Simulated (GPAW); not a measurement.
# GeS (Pnma): dielectric function

What do local fields and a kernel do to the response of GeS (Pnma)?

Program: GPAW 26.7.0. Level of theory: PBE and many-body steps on it, plane waves. Results are calculated unless marked as measured.

This is a report of a sequence of runs, with most program output left out.

## Step 1: Set-up

The structure is orthorhombic, space group Pnma (No. 62). The conventional cell has a = 10.481 Å, b = 3.646 Å, c = 4.299 Å, α = 90.00°, β = 90.00°, γ = 90.00°. Ge has 3 S at 2.44 to 2.45 Å nearest. Nearest to S lie 3 Ge at 2.44 to 2.45 Å. Farther neighbours and most contacts between anions are not listed.

Coordinates:

```xyz
8
Lattice="10.4810 0.0000 0.0000 0.0000 3.6460 0.0000 0.0000 0.0000 4.2990" Properties=species:S:1:pos:R:3 pbc="T T T"
Ge    1.2797    0.9115    0.5490
Ge    3.9608    2.7345    2.6985
Ge    6.5202    0.9115    1.6005
Ge    9.2013    2.7345    3.7500
S     8.9036    0.9115    2.1594
S     6.8179    2.7345    0.0099
S     3.6631    0.9115    4.2891
S     1.5774    2.7345    2.1396
```

The cell and positions come from the Crystallography Open Database and are kept as given unless a step says otherwise.

## Step 2: Empty states on the mesh, 2×6×6 mesh, 218 bands

This step: GPAW 26.7.0; DFT, PBE, plane waves, PAW.

The sums over transitions need many empty states on a uniform mesh; this step solves for them.

run.py

```python
import json
import numpy as np
from gpaw.mpi import world
from gpaw import GPAW

calc = GPAW('gs.gpw').fixed_density(kpts={'size': (2, 6, 6), 'gamma': True},
    nbands=254,
    convergence={'bands': 218},
    txt='nscf.txt')
calc.write('full.gpw', mode='all')
res = {}
kpts = calc.get_ibz_k_points()
res['kpts'] = kpts
res['eigenvalues'] = [calc.get_eigenvalues(kpt=k) for k in range(len(kpts))]
res['n_electrons'] = calc.get_number_of_electrons()

if world.rank == 0:
    with open('result.json', 'w') as f:
        json.dump(res, f, default=lambda x: x.tolist())
```

Launch:

```console
mpirun -n 4 gpaw python run.py
```

Run time: 5 min. Hardware: 4 MPI ranks of Arm Neoverse V2, shared host; peak memory 1.6 GiB.

This step gave:

- gap: 1.112 eV
- k of the valence top: 0, 0, 0
- k of the conduction bottom: 0, 0, 0
- least direct gap: 1.112 eV
- k points computed: 40
- lowest point of the top converged band, above the valence top: 54.7391 eV

On this mesh the gap is 1.112 eV.

## Step 3: RPA response

The response function is computed on a frequency grid, with local fields up to the given cutoff.

This step: linear response, RPA, on PBE, plane waves, PAW.

run.py

```python
import json
import numpy as np
from gpaw.mpi import world
from gpaw.response.df import DielectricFunction

df = DielectricFunction('full.gpw',
    ecut=50,
    nbands=218,
    eta=0.2,
    frequencies={'type': 'nonlinear', 'domega0': 0.05, 'omega2': 10.0},
    intraband=False,
    txt='df.txt')
res = {'optical': {}, 'eels': []}
for d in 'xyz':
    y0, y = df.get_dielectric_function(direction=d, xc='RPA', filename=None)
    res['optical'][d] = [y0.real, y0.imag, y.real, y.imag]
res['w'] = df.get_frequencies()
for q_c in [[0.5, 0, 0], [1.0, 0, 0], [1.5, 0, 0]]:
    res['eels'].append(df.get_eels_spectrum(q_c=q_c, xc='RPA', filename=None))

if world.rank == 0:
    with open('result.json', 'w') as f:
        json.dump(res, f, default=lambda x: x.tolist())
```

Launch:

```console
mpirun -n 4 gpaw python run.py
```

Run time: 83 s. Hardware: 4 MPI ranks; peak memory 2.3 GiB.

This step gave:

```yaml
eps_at_zero_frequency: 13.57
the_same_without_local_fields: 15.19
```

The static value is 13.57.

The ε₂ has structure finer than the step of the table below, so its rows give means over 2.5 eV, whole bins alone (the curve runs from 0 to 39.8 eV). Peaks (eV: height): xx, no local fields 2.00: 21.4, 4.20: 17.1; xx, local fields 2.20: 20.3; yy, no local fields 4.20: 19.0; yy, local fields 4.00: 17.2; zz, no local fields 3.80: 19.5.

RPA, broadening 0.2 eV. The ε₂ by photon energy; means over each step:

```csv
photon energy (eV),"xx, no local fields","xx, local fields","yy, no local fields","yy, local fields","zz, no local fields","zz, local fields"
2.5,14.7,13.8,10.6,9.16,10.2,8.63
5.0,12.5,9.51,13.9,12.6,13.0,11.3
7.5,4.59,3.95,4.25,3.96,4.10,3.55
10.0,2.65,2.51,2.18,1.94,2.69,2.29
12.5,1.13,1.53,1.04,1.12,1.32,1.51
15.0,0.571,0.757,0.534,0.575,0.564,0.778
17.5,0.339,0.440,0.333,0.402,0.343,0.448
20.0,0.192,0.341,0.175,0.317,0.179,0.334
22.5,0.110,0.230,0.103,0.215,0.104,0.222
25.0,0.0689,0.145,0.0626,0.135,0.0677,0.150
27.5,0.0452,0.102,0.0449,0.0948,0.0482,0.106
30.0,0.0334,0.0764,0.0340,0.0786,0.0337,0.0805
32.5,0.0266,0.0536,0.0255,0.0576,0.0249,0.0536
35.0,0.0197,0.0385,0.0188,0.0375,0.0189,0.0364
37.5,0.0169,0.0260,0.0148,0.0248,0.0152,0.0237
```

Optical limit, local fields. The loss function by energy loss; read off at these points:

| energy loss (eV) | xx | yy | zz |
| --- | --- | --- | --- |
| 0.0 | 0 | 0 | 0 |
| 1.0 | 0.00426 | 0.00297 | 0.00437 |
| 2.0 | 0.0314 | 0.0141 | 0.0240 |
| 3.0 | 0.0688 | 0.0325 | 0.0380 |
| 4.0 | 0.0754 | 0.0540 | 0.0551 |
| 5.0 | 0.106 | 0.0879 | 0.0964 |
| 6.0 | 0.134 | 0.0850 | 0.125 |
| 7.0 | 0.192 | 0.140 | 0.180 |
| 8.0 | 0.225 | 0.199 | 0.273 |
| 9.0 | 0.395 | 0.268 | 0.354 |
| 10.0 | 0.319 | 0.337 | 0.390 |
| 11.0 | 0.361 | 0.436 | 0.428 |
| 12.0 | 0.472 | 0.473 | 0.514 |
| 13.0 | 0.478 | 0.610 | 0.558 |
| 14.0 | 0.629 | 0.918 | 0.714 |
| 15.0 | 0.907 | 1.26 | 0.933 |
| 16.0 | 1.39 | 1.91 | 1.43 |
| 17.0 | 1.85 | 2.31 | 2.01 |
| 17.8 | 2.35 | 2.54 | 2.50 |
| 18.0 | 2.48 | 2.54 | 2.50 |
| 18.6 | 2.64 | 2.36 | 2.25 |
| 19.0 | 2.57 | 2.24 | 2.38 |
| 20.0 | 2.37 | 2.17 | 2.43 |
| 21.0 | 2.35 | 1.93 | 2.19 |
| 22.0 | 1.90 | 1.42 | 1.63 |
| 23.0 | 1.46 | 1.22 | 1.29 |
| 24.0 | 1.13 | 0.852 | 0.967 |
| 25.0 | 0.737 | 0.631 | 0.705 |
| 26.0 | 0.518 | 0.428 | 0.493 |
| 27.0 | 0.414 | 0.319 | 0.387 |
| 28.0 | 0.330 | 0.288 | 0.325 |
| 29.0 | 0.267 | 0.232 | 0.272 |
| 30.0 | 0.214 | 0.194 | 0.209 |
| 31.0 | 0.164 | 0.171 | 0.166 |
| 32.0 | 0.136 | 0.137 | 0.139 |
| 33.0 | 0.111 | 0.119 | 0.105 |
| 34.0 | 0.0982 | 0.0880 | 0.0932 |
| 35.0 | 0.0729 | 0.0700 | 0.0701 |
| 36.0 | 0.0676 | 0.0637 | 0.0572 |
| 37.0 | 0.0502 | 0.0503 | 0.0464 |
| 38.0 | 0.0416 | 0.0371 | 0.0364 |
| 39.0 | 0.0354 | 0.0317 | 0.0326 |

RPA, local fields; q along the first reciprocal vector. -Im 1/eps(q) against energy loss; read off at these points:

```csv
energy loss (eV),q = 0.300 1/A,q = 0.899 1/A
0,0,0
1,0.00319,0.00290
2,0.0198,0.0167
3,0.0458,0.0611
4,0.0654,0.0860
5,0.117,0.109
6,0.112,0.107
7,0.163,0.126
8,0.295,0.156
9,0.292,0.195
10,0.317,0.209
11,0.353,0.232
12,0.422,0.282
13,0.479,0.321
14,0.618,0.359
15,0.811,0.437
16,1.24,0.497
17,1.70,0.678
18,2.54,0.970
19,2.58,1.23
20,2.33,1.58
21,2.28,1.88
22,1.78,2.17
23,1.45,2.12
24,1.01,1.84
25,0.716,1.43
26,0.498,1.05
27,0.385,0.747
28,0.316,0.515
29,0.239,0.399
30,0.188,0.299
31,0.143,0.227
32,0.109,0.155
33,0.0847,0.132
34,0.0649,0.108
35,0.0501,0.0877
36,0.0417,0.0744
37,0.0348,0.0654
38,0.0315,0.0551
39,0.0282,0.0495
```

## Step 4: ALDA response

This step: linear response, ALDA, on PBE, plane waves, PAW.

run.py, as its differences from that of step 3:

```diff
@@ -14,7 +14,7 @@
 for d in 'xyz':
-    y0, y = df.get_dielectric_function(direction=d, xc='RPA', filename=None)
+    y0, y = df.get_dielectric_function(direction=d, xc='ALDA', filename=None)
     res['optical'][d] = [y0.real, y0.imag, y.real, y.imag]
 res['w'] = df.get_frequencies()
-for q_c in [[0.5, 0, 0], [1.0, 0, 0], [1.5, 0, 0]]:
-    res['eels'].append(df.get_eels_spectrum(q_c=q_c, xc='RPA', filename=None))
+for q_c in [[1.5, 0, 0]]:
+    res['eels'].append(df.get_eels_spectrum(q_c=q_c, xc='ALDA', filename=None))
```

Launch:

```console
mpirun -n 4 gpaw python run.py
```

Elapsed: 65 s, on 4 MPI ranks; peak memory 2.3 GiB; 4.3 min of CPU time.

This step gave:

```yaml
eps_at_zero_frequency: 14.21
the_same_without_local_fields: 15.19
```

The static value is 14.21.

## Step 5: RPA response, local-field cutoff (2×6×6 mesh, 218 bands, screening to 15 eV, broadening 0.2 eV)

This step: linear response, RPA, on PBE, plane waves, PAW.

run.py, as its differences from that of step 4:

```diff
@@ -6,3 +6,3 @@
 df = DielectricFunction('full.gpw',
-    ecut=50,
+    ecut=15,
     nbands=218,
@@ -14,3 +14,3 @@
 for d in 'xyz':
-    y0, y = df.get_dielectric_function(direction=d, xc='ALDA', filename=None)
+    y0, y = df.get_dielectric_function(direction=d, xc='RPA', filename=None)
     res['optical'][d] = [y0.real, y0.imag, y.real, y.imag]
@@ -18,3 +18,3 @@
 for q_c in [[1.5, 0, 0]]:
-    res['eels'].append(df.get_eels_spectrum(q_c=q_c, xc='ALDA', filename=None))
+    res['eels'].append(df.get_eels_spectrum(q_c=q_c, xc='RPA', filename=None))
```

Launch:

```console
mpirun -n 4 gpaw python run.py
```

Run time: 48 s. Hardware: 4 MPI ranks; peak memory 1.5 GiB.

Numbers from this step:

| Quantity | Value |
| --- | --- |
| ε at zero frequency | 14.70 |
| the same without local fields | 15.19 |

The static value is 14.70.

## Step 6: RPA response, fewer bands (2×6×6 mesh, 25 bands, screening to 50 eV, broadening 0.2 eV)

run.py, as its differences from that of step 5:

```diff
@@ -6,4 +6,4 @@
 df = DielectricFunction('full.gpw',
-    ecut=15,
-    nbands=218,
+    ecut=50,
+    nbands=25,
     eta=0.2,
@@ -17,3 +17,3 @@
 res['w'] = df.get_frequencies()
-for q_c in [[1.5, 0, 0]]:
+for q_c in []:
     res['eels'].append(df.get_eels_spectrum(q_c=q_c, xc='RPA', filename=None))
```

Launch:

```console
mpirun -n 4 gpaw python run.py
```

It took 5.2 s on 4 MPI ranks; peak memory 1.4 GiB; 20 s of CPU time.

Numbers from this step:

| Item | Value |
| --- | --- |
| ε at zero frequency | 11.59 |
| the same without local fields | 12.42 |

## Step 7: RPA response, scissors (2×6×6 mesh, 218 bands, screening to 50 eV, broadening 0.2 eV)

run.py, as its differences from that of step 6:

```diff
@@ -7,3 +7,3 @@
     ecut=50,
-    nbands=25,
+    nbands=218,
     eta=0.2,
@@ -11,2 +11,3 @@
     intraband=False,
+    eshift=1.5,
     txt='df.txt')
```

Launch:

```console
mpirun -n 4 gpaw python run.py
```

Wall time 36 s (4 MPI ranks); peak memory 2.2 GiB; 2.4 min of CPU time.

This step gave:

| Quantity | Value |
| --- | --- |
| ε at zero frequency | 9.823 |
| the same without local fields | 10.85 |

The static value is 9.82.

The ε₂ has structure finer than the step of the table below, so its rows give means over 2.5 eV, whole bins alone (the curve runs from 0 to 39.8 eV). Peaks (eV: height): xx, no local fields 3.40: 22.0, 5.60: 17.1; xx, local fields 3.80: 20.8; yy, no local fields 5.60: 18.9; yy, local fields 5.40: 17.3; zz, no local fields 5.40: 19.7.

RPA, broadening 0.2 eV. ε₂ against photon energy; means over each step:

```csv
photon energy (eV),"xx, no local fields","xx, local fields","yy, no local fields","yy, local fields","zz, no local fields","zz, local fields"
2.5,6.76,6.30,1.91,1.64,2.74,2.34
5.0,15.1,13.3,16.2,14.4,15.0,13.0
7.5,8.50,6.71,8.99,8.32,8.04,7.03
10.0,3.54,3.12,3.13,2.88,3.21,2.76
12.5,1.98,2.25,1.68,1.60,2.23,2.07
15.0,0.816,1.25,0.772,0.860,0.890,1.25
17.5,0.475,0.625,0.449,0.500,0.456,0.617
20.0,0.269,0.405,0.261,0.385,0.266,0.419
22.5,0.154,0.317,0.141,0.283,0.143,0.294
25.0,0.0930,0.205,0.0854,0.192,0.0890,0.205
27.5,0.0596,0.131,0.0550,0.119,0.0592,0.134
30.0,0.0408,0.0985,0.0403,0.0946,0.0435,0.103
32.5,0.0306,0.0687,0.0315,0.0738,0.0299,0.0721
35.0,0.0243,0.0503,0.0228,0.0526,0.0226,0.0488
37.5,0.0189,0.0350,0.0177,0.0349,0.0177,0.0321
```

## Step 8: RPA response, no empty band (2×6×6 mesh, 20 bands, screening to 30 eV, broadening 0.2 eV)

run.py, as its differences from that of step 7:

```diff
@@ -6,4 +6,4 @@
 df = DielectricFunction('full.gpw',
-    ecut=50,
-    nbands=218,
+    ecut=30,
+    nbands=20,
     eta=0.2,
@@ -11,3 +11,2 @@
     intraband=False,
-    eshift=1.5,
     txt='df.txt')
```

Launch:

```console
mpirun -n 4 gpaw python run.py
```

The job ended after 3.6 s (4 MPI ranks; peak memory 0.91 GiB; 14 s of CPU time).

This step gave:

```yaml
eps_at_zero_frequency: 1
the_same_without_local_fields: 1
```

The run ended normally, though the input holds a fault or crude settings.

The fault put into this input: no empty band.

## Step 9: The runs together

Times are wall times on 4 MPI ranks of Arm Neoverse V2, shared host, good to a factor of about two.

```
                                                                                            run   ε(0)  without local fields   time
                                                                                   RPA response  13.57                 15.19   83 s
                                                                                  ALDA response  14.21                 15.19   65 s
RPA response, local-field cutoff (2×6×6 mesh, 218 bands, screening to 15 eV, broadening 0.2 eV)  14.70                 15.19   48 s
        RPA response, fewer bands (2×6×6 mesh, 25 bands, screening to 50 eV, broadening 0.2 eV)  11.59                 12.42  5.2 s
          RPA response, scissors (2×6×6 mesh, 218 bands, screening to 50 eV, broadening 0.2 eV)   9.82                 10.85   36 s
```

## Step 10: Outcome

| Property | Result |
| --- | --- |
| RPA response | ε(0) 13.57 |
| ALDA response | ε(0) 14.21 |
| RPA response, local-field cutoff (2×6×6 mesh, 218 bands, screening to 15 eV, broadening 0.2 eV) | ε(0) 14.70 |
| RPA response, fewer bands (2×6×6 mesh, 25 bands, screening to 50 eV, broadening 0.2 eV) | ε(0) 11.59 |
| RPA response, scissors (2×6×6 mesh, 218 bands, screening to 50 eV, broadening 0.2 eV) | ε(0) 9.82 |

In words: In the optical limit the electronic ε(0) is 13.57, against 15.19 without local fields. ALDA response: ε(0) = 14.21. RPA response, local-field cutoff (2×6×6 mesh, 218 bands, screening to 15 eV, broadening 0.2 eV): ε(0) = 14.70. RPA response, fewer bands (2×6×6 mesh, 25 bands, screening to 50 eV, broadening 0.2 eV): ε(0) = 11.59. RPA response, scissors (2×6×6 mesh, 218 bands, screening to 50 eV, broadening 0.2 eV): ε(0) = 9.82. ε(0) converges slowly with a Γ-centred mesh, and this one is not shown settled. Unless a shift is named, the levels are those of the density functional, and only a kernel with a long-range part can bind an exciton.

[Paths, hosts, dates, memory and timing lines, banners, echoed tables and standing remarks are left out of the program output.]

[Logs are printed without paths, hosts, clocks, repeated set-up lines and the standing remarks that a program may print on its own settings, such as how far it seeks lower states.]

[Runs of the session that timed out or met a known fault of the program may be left out.]

[Hosts, paths, dates, database ids (printed as entryN), source tags and the programs' standing remarks are cut or masked in the printed files.]
